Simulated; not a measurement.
## TiC (Fm-3m): optical mode 2 T1u, singlet against strain, fitted and tested on a withheld row

The database entry behind the starting cell differs from later determinations by our own check (0.1 to 0.3 % short, probably kX units), so it need not match the best structure at ambient conditions.

System: TiC (Fm-3m), 1 C and 1 Ti in the cell. From the study “TiC (Fm-3m): modes against biaxial strain in the (001) plane”.

Method: DFT PBEsol, scalar-relativistic, plane waves, PAW; PAW set soft_1. Settings shared by all rows: cutoff 420 eV, 16×16×16 k-mesh. These are harmonic frequencies at zero temperature: anharmonic shifts, linewidths and thermal expansion are left out. The PAW files were made for PBE; the program adapts parts of them to the functional of the run, but their partial waves stay those of PBE, an approximation that was not tested in this session. Only the zone centre was solved, so an instability at another wavevector cannot show here.

Optical modes are counted from below at rest and tracked from member to member by their patterns, and modes that stay within 0.3 cm⁻¹ of each other stand once; labels, where given, are those at rest; the edges not held and the atoms are relaxed in each cell; all runs use 16×16×16 k points and Methfessel-Paxton smearing of 0.2 eV.

Computed values, one withheld:

```csv
strain (%),"optical mode 2 T1u, singlet (cm⁻¹)"
-4,502.13
-3,514.95
-2,525.72
-1,534.75
0,542.50
1,549.63
2,556.32
3,562.35
4,?
```

What optical mode 2 T1u, singlet should the row at strain = 4 % hold? Fit a suitable law to the other rows.

**Law.** A mode that keeps its pattern shifts smoothly with strain, linearly at first; a cubic holds the slope and its change. In symbols, ω = c0 + c1 x + c2 x² + c3 x³, x in %, with optical mode 2 T1u, singlet in cm⁻¹.

**Fit.** Least squares on 8 rows gives c0 = 542.652, c1 = 7.3766, c2 = -0.44258 and c3 = 0.060783.

```csv
strain (%),computed,fit,computed − fit
-4,502.13,502.174,-0.044
-3,514.95,514.898,0.052
-2,525.72,525.642,0.078
-1,534.75,534.772,-0.022
0,542.50,542.652,-0.152
1,549.63,549.647,-0.017
2,556.32,556.121,0.199
3,562.35,562.440,-0.090
```

At zero strain the mode shifts by 7.38 cm⁻¹, or 1.36 %, for each percent of strain.

**Prediction.** At strain = 4 % the law predicts 568.967 cm⁻¹. The computed value is 567.47 cm⁻¹, 1.497 below the prediction (0.3 % of it). The row lies beyond the fitted rows, so this is an extrapolation. The miss is 15 times the rms residual of the fit, 0.101.

So the prediction fails: the law follows the fitted rows but not this one.

Measured cost of this study's runs, whether or not they are used above (PBEsol, TiC, 2 atoms, k-mesh 16×16×16, cutoff 420 eV), all on 4 threads of AMD EPYC 9R45 (Zen 5), shared host:

| run | runs | wall time |
| --- | --- | --- |
| cell relaxation | 10 | 1.1 to 3.6 s each |
| DFPT phonons | 9 | 2.6 to 6.5 s each |

[Logs are printed without paths, hosts, clocks, repeated set-up lines and the standing remarks that a program may print on its own settings, such as how far it seeks lower states.]

[Hosts, paths, dates, database ids (printed as entryN), source tags and the programs' standing remarks are cut or masked in the printed files.]
